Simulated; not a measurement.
## EuO (Fm-3m): vibrational entropy S against temperature, fitted and tested on a withheld row

System: EuO (Fm-3m), 1 Eu and 1 O in the cell. Cell as run: a = 3.595, b = 3.595, c = 3.595 Å, angles 60.0, 60.0, 60.0°, 2 atoms. From the study “EuO (Fm-3m): phonons and vibrational spectra”.

Method: DFT PBEsol+U, scalar-relativistic, plane waves, PAW. Settings shared by all rows: cutoff 420 eV, 16×16×16 k-mesh, 4×4×4 q-mesh, Gaussian occupations, smearing width 0.15 eV, collinear spin, U eff Eu: 6.0 eV, Hubbard terms Eu f U_eff 6 eV, starting moments 7.4 0 μB. The run is spin-polarised, with a total moment of 7.00 μB a cell (absolute 7.21). The program's warnings: filled band counts differ across k points, magnetic order settling ended and stability check not made. The ferromagnetic order comes from parallel starting moments and need not be the ground state. Spin-orbit coupling is left out, which can matter for the heavy elements here. These are harmonic frequencies at zero temperature: anharmonic shifts, linewidths and thermal expansion are left out.

Harmonic thermodynamic functions per atom, from the density of states. Interpolated from a 4×4×4 q mesh.

Computed values, one withheld:

```csv
temperature (K),vibrational entropy S (J/mol-atom/K)
0,0.00
50,3.31
100,10.44
200,22.72
300,31.60
400,?
500,43.66
600,48.09
700,51.86
800,55.14
900,58.04
1000,60.65
```

**Question.** Choose a law, fit it, and give the withheld vibrational entropy S (temperature = 400 K).

**Law.** At high temperature the harmonic entropy is S = 3R [ln(T/θ₀) + 1] + b/T², with kθ₀ the geometric mean of ħω, so S − 3R ln T is a straight line in 1/T² (3R = 24.943 J/(mol K), T in K). Only rows from 300 K up are used. In symbols, S − 3R ln T = c0 + c1 (10⁴/T²), with vibrational entropy S in J/mol-atom/K.

**Fit.** Least squares on 7 rows: the means are 0.0338953 for 10⁴/T² and -111.418 for S − 3R ln T; the sums about the means are Sxx = 0.00758787 and Sxy = 0.0736292. So c1 = Sxy/Sxx = 9.7035 and c0 = -111.418 − c1 × 0.0338953 = -111.747.

```
temperature (K)    10⁴/T²  S − 3R ln T  computed     fit  computed − fit
            300   0.11111    -110.6717     31.60  31.603          -0.003
            500      0.04    -111.3535     43.66  43.655           0.005
            600  0.027778    -111.4712     48.09  48.084           0.006
            700  0.020408    -111.5462     51.86  51.857           0.003
            800  0.015625    -111.5969     55.14  55.142          -0.002
            900  0.012346    -111.6349     58.04  58.048          -0.008
           1000      0.01    -111.6529     60.65  60.653          -0.003
```

The intercept is 3R (1 − ln θ₀), so θ₀ = exp(1 − c0/3R) = 240 K, or 167 cm⁻¹.

**Prediction.** At temperature = 400 K, 10⁴/T² = 0.0625, the fit gives S − 3R ln T = -111.1405, so the law predicts 38.307 J/mol-atom/K. The computed value is 38.32 J/mol-atom/K, 0.013 above the prediction (under 0.1 % of it). The row lies between fitted rows, so this is an interpolation.

Run time: 12 min on 4 threads of Intel Xeon Platinum 8559C (Emerald Rapids), shared host (DFPT phonons, PBEsol+U, spin-polarised, EuO, 2 atoms, k-mesh 16×16×16, cutoff 420 eV, q-mesh 4×4×4).

[Logs are printed without paths, hosts, clocks, repeated set-up lines and the standing remarks that a program may print on its own settings, such as how far it seeks lower states.]

[Hosts, paths, dates, database ids (printed as entryN), source tags and the programs' standing remarks are cut or masked in the printed files.]
